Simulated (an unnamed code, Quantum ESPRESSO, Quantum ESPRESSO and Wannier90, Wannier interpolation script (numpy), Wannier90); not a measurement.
**MoP: intrinsic spin Hall effect**

Aim: the intrinsic spin Hall conductivity of MoP and its change with filling.

Main program and level: Quantum ESPRESSO and Wannier90; PBEsol, plane waves, spinors with spin–orbit coupling; Wannier interpolation.

Report form: the programs' logs are mostly left out.

## Step 1: The starting structure

The structure is hexagonal, space group P-6m2 (No. 187). Conventional cell: a = 3.223 Å, b = 3.223 Å, c = 3.191 Å, α = 90.00°, β = 90.00°, γ = 120.00°. Nearest to Mo lie 6 P at 2.45 Å. P has 6 Mo at 2.45 Å nearest. Farther neighbours are not listed.

The cell is taken from the Crystallography Open Database. 

## Step 2: SCF on spinors

A spin Hall current needs spin–orbit coupling here, so the states are spinors from the start. The run fixes the density and the energy scale for the windows of the Wannier step.

scf.in reads:

```
&control
  calculation = 'scf', prefix = 'w', outdir = './tmp', pseudo_dir = './pseudo'
/
&system
  ibrav = 0, nat = 2, ntyp = 2
  ecutwfc = 68
  occupations = 'smearing', smearing = 'gauss', degauss = 0.009996
  nbnd = 37
  noncolin = .true., lspinorb = .true.
/
&electrons
  conv_thr = 1e-09, mixing_beta = 0.4, mixing_mode = 'plain', electron_maxstep = 100
/
CELL_PARAMETERS angstrom
 3.22300000 0.00000000 0.00000000
 -1.61150000 2.79119988 0.00000000
 0.00000000 0.00000000 3.19100000
ATOMIC_SPECIES
 Mo 1.0 Mo.upf
 P 1.0 P.upf
ATOMIC_POSITIONS crystal
 Mo 0.00000000 0.00000000 0.00000000
 P 0.33333333 0.66666667 0.50000000
K_POINTS automatic
 6 6 5 0 0 0
```

Started as:

```console
OMP_NUM_THREADS=1 mpirun -n 2 pw.x -nk 2 -in scf.in > scf.out
```

Run time: 25 s. Hardware: 2 MPI ranks of Arm Neoverse N1, shared host; 50 s of CPU time.

This step gave:

| Quantity | Value |
| --- | --- |
| Fermi energy | 17.31 eV |

The run, held to time reversal, converged; its Fermi energy lies at 17.31 eV on this program's zero.

## Step 3: Reference path

A path that lies mostly off the mesh serves as the test of the interpolation.

bands.in reads:

```
&control
  calculation = 'bands', prefix = 'w', outdir = './tmp', pseudo_dir = './pseudo', verbosity = 'low'
/
&system
  ibrav = 0, nat = 2, ntyp = 2
  ecutwfc = 68
  occupations = 'smearing', smearing = 'gauss', degauss = 0.009996
  nbnd = 37
  noncolin = .true., lspinorb = .true.
/
&electrons
  conv_thr = 1e-09, mixing_beta = 0.4, mixing_mode = 'plain', electron_maxstep = 100, diago_full_acc = .true.
/
CELL_PARAMETERS angstrom
 3.22300000 0.00000000 0.00000000
 -1.61150000 2.79119988 0.00000000
 0.00000000 0.00000000 3.19100000
ATOMIC_SPECIES
 Mo 1.0 Mo.upf
 P 1.0 P.upf
ATOMIC_POSITIONS crystal
 Mo 0.00000000 0.00000000 0.00000000
 P 0.33333333 0.66666667 0.50000000
K_POINTS crystal_b
6
 0.00000000 0.00000000 0.00000000 10
 0.50000000 0.00000000 0.00000000 10
 0.33333333 0.33333333 0.00000000 10
 0.00000000 0.00000000 0.00000000 10
 0.00000000 0.00000000 0.50000000 10
 0.50000000 0.00000000 0.50000000 10
```

Started as:

```console
OMP_NUM_THREADS=1 mpirun -n 2 pw.x -nk 2 -in bands.in > bands.out
```

Wall time 63 s (2 MPI ranks); 2.1 min of CPU time.

## Step 4: States on the Wannier mesh

This interface needs every point of a uniform mesh, without symmetry, and many empty states for the outer window.

nscf.in reads:

```
&control
  calculation = 'nscf', prefix = 'w', outdir = './tmp', pseudo_dir = './pseudo', verbosity = 'low'
/
&system
  ibrav = 0, nat = 2, ntyp = 2
  ecutwfc = 68
  occupations = 'smearing', smearing = 'gauss', degauss = 0.009996
  nbnd = 62
  noncolin = .true., lspinorb = .true.
  nosym = .true., noinv = .true.
/
&electrons
  conv_thr = 1e-09, mixing_beta = 0.4, mixing_mode = 'plain', electron_maxstep = 100, diago_full_acc = .true.
/
CELL_PARAMETERS angstrom
 3.22300000 0.00000000 0.00000000
 -1.61150000 2.79119988 0.00000000
 0.00000000 0.00000000 3.19100000
ATOMIC_SPECIES
 Mo 1.0 Mo.upf
 P 1.0 P.upf
ATOMIC_POSITIONS crystal
 Mo 0.00000000 0.00000000 0.00000000
 P 0.33333333 0.66666667 0.50000000
K_POINTS crystal
100
 0.0000000000 0.0000000000 0.0000000000 0.01000000
 0.0000000000 0.0000000000 0.2500000000 0.01000000
 0.0000000000 0.0000000000 0.5000000000 0.01000000
 ... (the rest of the uniform mesh)
```

Started as:

```console
OMP_NUM_THREADS=1 mpirun -n 2 pw.x -nk 2 -in nscf.in > nscf.out
```

Run time: 3.5 min. Hardware: 2 MPI ranks.

## Step 5: Overlaps, projections and spin matrices

Overlaps between neighbouring points give spreads and the position operator; the spin matrices serve the spin current.

pw2wan.in reads:

```
&inputpp
  outdir = './tmp', prefix = 'w', seedname = 'w'
  write_mmn = .true., write_amn = .true., write_spn = .true., spn_formatted = .true.
/
```

Started as:

```console
OMP_NUM_THREADS=1 mpirun -n 2 pw2wannier90.x -in pw2wan.in > pw2wannier90.out
```

Elapsed: 55 s, on 2 MPI ranks; 1.8 min of CPU time.

## Step 6: Wannier90

The subspace is chosen for smoothness across the zone with the frozen states kept; with no localisation steps the functions are the projections of the trial orbitals on that subspace.

w.win reads:

```
num_wann = 26
num_bands = 54
exclude_bands = 1-8
dis_win_max = 49.8
dis_froz_max = 20.31
dis_num_iter = 100
dis_conv_tol = 1e-7
dis_mix_ratio = 0.8
num_iter = 0
conv_tol = 1e-6
conv_window = 4
num_print_cycles = 50
guiding_centres = true
spinors = true
spn_formatted = true
write_u_matrices = true
begin projections
f=0.000000,0.000000,0.000000:s;p;d
f=0.333333,0.666667,0.500000:s;p
end projections
begin unit_cell_cart
ang
 3.22300000 0.00000000 0.00000000
 -1.61150000 2.79119988 0.00000000
 0.00000000 0.00000000 3.19100000
end unit_cell_cart
begin atoms_frac
Mo 0.00000000 0.00000000 0.00000000
P 0.33333333 0.66666667 0.50000000
end atoms_frac
mp_grid = 5 5 4
begin kpoints
 0.0000000000 0.0000000000 0.0000000000
 0.0000000000 0.0000000000 0.2500000000
 0.0000000000 0.0000000000 0.5000000000
 ... (the rest of the uniform mesh)
end kpoints
```

Started as:

```console
OMP_NUM_THREADS=1 mpirun -n 2 wannier90.x w > wannier90.out
```

Wannier90's subspace iteration was stopped at its cap, which is common practice; the check of the interpolation is the first test of the model.

Numbers from this step:

| Item | Value |
| --- | --- |
| gauge-invariant spread | 23.89 Å² |
| diagonal spread | 0.05646 Å² |
| off-diagonal spread | 18.41 Å² |
| total spread | 42.35 Å² |

## Step 7: Check of the interpolation

Before any sum the model is held against the path.

w.win reads:

```
(the same file with)
geninterp = true
```

Started as:

```console
OMP_NUM_THREADS=1 postw90.x w > geninterp.out
```

Wall time 1.2 s (1 MPI rank).

Wannier model against the run's bands. Electronic bands along the path, in eV, zero at the Fermi level; # counts the bands kept:

| point | #7 | #8 | #9 | #10 | #11 | #12 | #13 | #14 |
| --- | --- | --- | --- | --- | --- | --- | --- | --- |
| Γ | -0.71 | -0.71 | 0.21 | 0.21 | 0.31 | 0.31 | 5.25 | 5.25 |
| halfway | -2.44 | -2.44 | -0.11 | -0.11 | 1.69 | 1.69 | 2.99 | 2.99 |
| M | -1.30 | -1.30 | -0.45 | -0.45 | 1.67 | 1.67 | 2.47 | 2.47 |
| halfway | -1.11 | -1.04 | -0.97 | -0.94 | 1.01 | 1.02 | 1.84 | 1.89 |
| K | -1.57 | -1.50 | -0.16 | -0.01 | 0.57 | 0.59 | 0.64 | 0.78 |
| halfway | -2.31 | -2.31 | -0.44 | -0.40 | 1.37 | 1.46 | 2.44 | 2.56 |
| Γ | -0.71 | -0.71 | 0.21 | 0.21 | 0.31 | 0.31 | 5.25 | 5.25 |
| halfway | -1.29 | -1.26 | -1.26 | -1.16 | -0.34 | -0.34 | 5.04 | 5.11 |
| A | -1.78 | -1.78 | -1.64 | -1.64 | 1.29 | 1.29 | 2.90 | 2.90 |
| halfway | -2.31 | -2.31 | -0.48 | -0.48 | 1.64 | 1.64 | 2.53 | 2.53 |
| L | -1.03 | -1.03 | 1.44 | 1.44 | 1.81 | 1.81 | 4.05 | 4.05 |

The same for DFT:

| point | #7 | #8 | #9 | #10 | #11 | #12 | #13 | #14 |
| --- | --- | --- | --- | --- | --- | --- | --- | --- |
| Γ | -0.71 | -0.71 | 0.21 | 0.21 | 0.31 | 0.31 | 4.11 | 4.11 |
| M | -1.28 | -1.28 | -0.45 | -0.45 | 1.69 | 1.69 | 2.34 | 2.34 |
| K | -1.59 | -1.51 | -0.17 | -0.02 | 0.63 | 0.65 | 0.69 | 0.85 |
| Γ | -0.71 | -0.71 | 0.21 | 0.21 | 0.31 | 0.31 | 4.11 | 4.11 |
| A | -1.78 | -1.78 | -1.64 | -1.64 | 1.29 | 1.29 | 2.90 | 2.90 |
| L | -1.09 | -1.09 | 1.41 | 1.41 | 1.80 | 1.80 | 3.54 | 3.54 |

This step gave:

```
miss along the path near the Fermi energy, r.m.s.  : 0.0168 eV
miss along the path near the Fermi energy, largest : 0.0685 eV
```

## Step 8: Interpolation on dense meshes

Now the model is summed over the zone. Several meshes show the convergence; the finer ones use the symmetry of the state to skip equivalent points.

A script takes Wannier90's subspace and gauge as they are, with no iterations of its own, and reads the exact spin matrices. Pairs of states closer than 0.02 eV are damped in the spin and orbital sums (the key broadening serves the optics alone). Meshes are rounded to multiples of the Wannier mesh, and the results are averaged over the point group, which imposes its zeros and equalities. 

berry.in reads:

```
seed = w
model = wannier90
reduce_mesh = true
fermi_energy = 17.31387
temperature = 300
threads = 2
electrons = 11
meshes = 30 30 24  60 60 48  95 95 76
outer_window = 3.17 49.8
frozen_window = 3.17 20.31
broadening = 0.2
plane = -0.0 -0.5 -0.5  0 1 0  0 0 1
plane_points = 61
node_window = 0.2
node_mesh = 14
```

Started as:

```console
python berry.py berry.in
```

The job ended after 99 s (2 threads; peak memory 0.29 GiB; 3.1 min of CPU time).

Counting electrons on the dense mesh moves the Fermi energy by -36 meV from the typed one; the mesh and smearing of the self-consistent run and the miss of the model all enter. All sums of the script use the moved value.

The model follows the run's bands within 1.5 eV of the Fermi energy to 17 meV r.m.s. and 68 meV at worst, inside the 50 and 400 meV that were set as limits.

On the meshes from coarse to fine the spin Hall component z:xy at 300 K reads 281, 269 and 263 (hbar/e) S/cm. The last step changes it by about 2 %, so at the Fermi energy the sum has settled for this model.

T = 300 K, mesh [95, 95, 76]. Table of spin Hall conductivity by shift of the Fermi energy, zero at the neutral filling; values in (hbar/e) S/cm:

| shift of the Fermi energy (eV) | z:xy | x:yz | y:zx |
| --- | --- | --- | --- |
| -1.50 | -137 | -158 | -273 |
| -1.40 | -87.3 | -284 | -253 |
| -1.35 | -64.3 | -336 | -220 |
| -1.25 | -22.8 | -402 | -263 |
| -1.20 | -3.8 | -426 | -269 |
| -1.10 | 26.6 | -352 | -230 |
| -1.00 | 55.1 | -140 | -173 |
| -0.95 | 71.8 | -22.7 | -89.9 |
| -0.85 | 104 | 198 | 203 |
| -0.75 | 106 | 262 | 238 |
| -0.70 | 94 | 280 | 268 |
| -0.60 | 97 | 324 | 262 |
| -0.55 | 121 | 349 | 281 |
| -0.45 | 160 | 384 | 261 |
| -0.35 | 187 | 361 | 235 |
| -0.30 | 196 | 339 | 206 |
| -0.20 | 218 | 293 | 180 |
| -0.10 | 236 | 262 | 131 |
| -0.05 | 250 | 249 | 113 |
| 0.00 | 263 | 242 | 82.8 |
| 0.05 | 279 | 233 | 66 |
| 0.10 | 294 | 227 | 42.6 |
| 0.20 | 337 | 212 | -5.3 |
| 0.30 | 373 | 196 | -44.5 |
| 0.35 | 356 | 196 | -49.7 |
| 0.45 | 304 | 191 | -62.6 |
| 0.55 | 268 | 147 | -56.2 |
| 0.60 | 258 | 108 | -44.7 |
| 0.70 | 192 | 57.3 | -39.9 |
| 0.75 | 144 | 37.3 | -62.7 |
| 0.85 | 82.2 | 25.9 | -94.8 |
| 0.95 | 45.8 | 26 | -94.2 |
| 1.00 | 16.1 | 21.6 | -90.2 |
| 1.10 | -112 | 13 | -65.1 |
| 1.20 | -222 | 8.4 | -47.5 |
| 1.25 | -217 | 8 | -23.9 |
| 1.35 | -93.7 | -1.4 | 31.8 |
| 1.40 | -46.6 | -18.7 | 51.1 |
| 1.50 | -7.9 | -62.6 | 67.3 |

The orbital current is built from atom-centred L of all projected shells; its size, and at times its sign, hang on that choice and on the model.

T = 300 K, mesh [95, 95, 76]. The orbital Hall conductivity by shift of the Fermi energy, zero at the neutral filling; values in (hbar/e) S/cm:

| shift of the Fermi energy (eV) | z:xy | x:yz | y:zx |
| --- | --- | --- | --- |
| -1.50 | 3124 | 2748 | 2738 |
| -1.35 | 3182 | 2945 | 2922 |
| -1.20 | 3169 | 3115 | 3059 |
| -1.05 | 3134 | 3281 | 3177 |
| -0.95 | 3093 | 3313 | 3238 |
| -0.80 | 3003 | 3260 | 3318 |
| -0.65 | 2847 | 3202 | 3389 |
| -0.50 | 2675 | 3100 | 3436 |
| -0.35 | 2494 | 2920 | 3464 |
| -0.20 | 2304 | 2732 | 3487 |
| -0.05 | 2140 | 2624 | 3487 |
| 0.00 | 2088 | 2600 | 3482 |
| 0.05 | 2036 | 2579 | 3477 |
| 0.20 | 1865 | 2530 | 3460 |
| 0.35 | 1748 | 2494 | 3454 |
| 0.50 | 1705 | 2460 | 3476 |
| 0.65 | 1420 | 2414 | 3709 |
| 0.80 | 1010 | 2372 | 4103 |
| 0.95 | 859 | 2314 | 4275 |
| 1.05 | 795 | 2264 | 4355 |
| 1.20 | 658 | 2141 | 4528 |
| 1.35 | 447 | 1946 | 4955 |
| 1.50 | -81.9 | 1714 | 5176 |

Sign(Ω) log10(1 + |Ω|/Å²), Ω along x of the filled states over k along [0.0, 1.0, 0.0] and k along [0.0, 0.0, 1.0].

Values, 12 rows by 16 columns, each cell a mean:
```
-0.14 -0.09 -0.08 -0.07 -0.03  0.02  0.03  0.01  0.01  0.04  0.03 -0.02 -0.07 -0.08 -0.09 -0.14
-0.24 -0.21 -0.22 -0.18 -0.02  0.12  0.14  0.03  0.04  0.14  0.13 -0.02 -0.19 -0.22 -0.21 -0.24
-0.13 -0.23 -0.30 -0.25 -0.04  0.16  0.21  0.06  0.06  0.21  0.16 -0.04 -0.25 -0.30 -0.23 -0.13
-0.05 -0.15 -0.29 -0.27 -0.06  0.14  0.22 -0.02 -0.02  0.22  0.13 -0.06 -0.27 -0.29 -0.14 -0.05
 0.20  0.11 -0.39 -0.28 -0.04  0.17  0.28  0.09  0.09  0.28  0.17 -0.03 -0.28 -0.39  0.11  0.20
-0.36 -0.53 -0.41 -0.17  0.00 -0.03 -0.06  0.01  0.01 -0.06 -0.03  0.00 -0.18 -0.41 -0.53 -0.36
 0.36  0.53  0.41  0.18  0.00  0.03  0.06 -0.01 -0.01  0.06  0.03  0.00  0.17  0.41  0.53  0.36
-0.20 -0.11  0.39  0.28  0.03 -0.17 -0.28 -0.09 -0.09 -0.28 -0.17  0.04  0.28  0.39 -0.11 -0.20
 0.05  0.14  0.29  0.27  0.06 -0.13 -0.22  0.02  0.02 -0.22 -0.14  0.06  0.27  0.29  0.15  0.05
 0.13  0.23  0.30  0.25  0.04 -0.16 -0.21 -0.06 -0.06 -0.21 -0.16  0.04  0.25  0.30  0.23  0.13
 0.24  0.21  0.22  0.19  0.02 -0.13 -0.14 -0.04 -0.03 -0.14 -0.12  0.02  0.18  0.22  0.21  0.24
 0.14  0.09  0.08  0.07  0.02 -0.03 -0.04 -0.01 -0.01 -0.03 -0.02  0.03  0.07  0.08  0.09  0.14
```
Columns: k along [0.0, 1.0, 0.0] from -0.5 to 0.5; rows upwards: k along [0.0, 0.0, 1.0] from -0.5 to 0.5.

Touching points found near the Fermi energy:

| k1 | k2 | k3 | lower band of the model | E - EF (eV) | Chern number (0: line or unresolved) |
| --- | --- | --- | --- | --- | --- |
| 1.00e-4 | -1.00e-4 | 0.2829 | 13 | -0.057 | 0 |
| -0.1241 | 0.1242 | 0 | 11 | 0.18 | 0 |
| 0.1244 | -0.1245 | 0 | 11 | 0.18 | 0 |
| 0.1996 | -0.1996 | 0 | 11 | 0.033 | 0 |
| -0.1997 | 0.1997 | 0 | 11 | 0.033 | 0 |
| 0.2899 | -0.2898 | 0 | 11 | -0.163 | 0 |
| -0.2905 | 0.2905 | 0 | 11 | -0.164 | 0 |

Lorentzian half width 0.2 eV; sound only where both levels lie in the frozen window. Interband conductivity against photon energy:

| photon energy (eV) | Re xx = Re yy (S/cm) | Re zz (S/cm) |
| --- | --- | --- |
| 0.000 | 689 | 506 |
| 0.200 | 733 | 510 |
| 0.400 | 880 | 537 |
| 0.600 | 1188 | 599 |
| 0.800 | 1610 | 716 |
| 1.000 | 1984 | 919 |
| 1.200 | 2298 | 1275 |
| 1.400 | 2610 | 1927 |
| 1.600 | 3020 | 3192 |
| 1.800 | 3653 | 4924 |
| 2.000 | 4476 | 5111 |
| 2.200 | 5261 | 4500 |
| 2.400 | 5928 | 4567 |
| 2.600 | 6362 | 5304 |
| 2.800 | 6448 | 6449 |
| 3.000 | 6366 | 7535 |
| 3.200 | 5701 | 7789 |
| 3.400 | 4936 | 7669 |
| 3.600 | 4619 | 7251 |
| 3.800 | 4543 | 6717 |
| 4.000 | 4615 | 6474 |
| 4.200 | 4819 | 6916 |
| 4.400 | 5212 | 8372 |
| 4.600 | 6106 | 11212 |
| 4.800 | 7711 | 14021 |
| 5.000 | 9171 | 15625 |
| 5.200 | 9525 | 16772 |
| 5.400 | 9437 | 16848 |
| 5.600 | 9605 | 15625 |
| 5.800 | 10229 | 14857 |
| 6.000 | 10661 | 14792 |

## Step 9: Spin Hall conductivity by postw90

postw90 gives one component by its own formula, as a check of size and sign.

w.win reads:

```
(the same file with)
berry = true
berry_task = shc
shc_method = qiao
berry_kmesh = 20 20 16
shc_alpha = 1
shc_beta = 2
shc_gamma = 3
kubo_adpt_smr = false
kubo_smr_fixed_en_width = 0.05
fermi_energy_min = 16.3139
fermi_energy_max = 18.3139
fermi_energy_step = 0.1
```

Started as:

```console
OMP_NUM_THREADS=1 mpirun -n 2 postw90.x w > shc.out
```

T = 0 K, mesh [20, 20, 16]. Table of spin Hall conductivity, z:xy by shift of the Fermi energy, zero at the Fermi energy typed for the model:

| shift of the Fermi energy (eV) | spin Hall conductivity, z:xy ((hbar/e) S/cm) |
| --- | --- |
| -1.000 | 122 |
| -0.900 | 4.8 |
| -0.800 | -1049 |
| -0.700 | -1352 |
| -0.600 | -943 |
| -0.500 | -865 |
| -0.400 | -965 |
| -0.300 | 95.1 |
| -0.200 | 66.2 |
| -0.100 | 48.5 |
| 0.000 | 13.3 |
| 0.100 | 92.8 |
| 0.200 | 163 |
| 0.300 | 137 |
| 0.400 | 145 |
| 0.500 | 14.2 |
| 0.600 | 1.8 |
| 0.700 | -30.6 |
| 0.800 | -128 |
| 0.900 | -103 |
| 1.000 | -292 |

The scan is centred on the Fermi energy typed for the model. At zero temperature and on this coarse mesh it is a rough check: at zero shift it gives 13.3, and the dense sum at 300 K gave 263 for this component, at a Fermi energy moved by -36 meV. The two also damp close pairs of states differently (0.05 and 0.02 eV), which matters where spin–orbit splittings are that small.

## Step 10: A check by hand

The volume an atom is 14.35 Å³, and its cube root, d = 2.43 Å, serves as a length scale. One conductance quantum over that length gives (e²/h)/d = 3.874×10⁻⁵ S / 2.43×10⁻⁸ cm = 1594 S/cm. The computed 263 (ħ/e) × S/cm is 0.16 of that. For a sample with a resistivity of 50 μΩ cm (σ = 2×10⁴ S/cm, a value assumed for the example) the spin Hall angle, θ = (2e/ħ) σ_s/σ, would be 2 × 263/20000 = 2.6 %; authors who leave out the factor 2 quote half of that.

## Step 11: Outcome

```
spin Hall conductivity z:xy (spin:current,field) at 300 K                       : 263 (hbar/e) S/cm
orbital Hall conductivity z:xy at 300 K, atom-centred L of all projected shells : 2088 (hbar/e) S/cm
Wannier functions                                                               : 26, miss along the path 17 meV r.m.s. near the Fermi energy
```

The spin Hall conductivity z:xy is 263 (hbar/e) S/cm. Within ±1.0 eV this spin Hall component is largest in size, about 373, with the Fermi energy shifted by 0.30 eV; away from zero shift the mesh wasn't checked. The curvature on the map reaches about 13 Å². Only the intrinsic part is computed; wherever there are carriers, scattering adds side-jump and skew parts of either sign.

[Logs and program files are shortened in this print: banners, set-up blocks, solver, clock and traceback lines can be left out without a mark of their own.]

[Logs are printed without paths, hosts, clocks, repeated set-up lines and the standing remarks that a program may print on its own settings, such as how far it seeks lower states.]

[Hosts, paths, dates, database ids (printed as entryN), source tags and the programs' standing remarks are cut or masked in the printed files.]

[Where a cell is said to come from a database of computed structures, the database is the Materials Project.]

[Lattice constants of own cells that a recipe calls measured were typed without a cited source.]

[This study's Quantum ESPRESSO runs used version 7.5.]
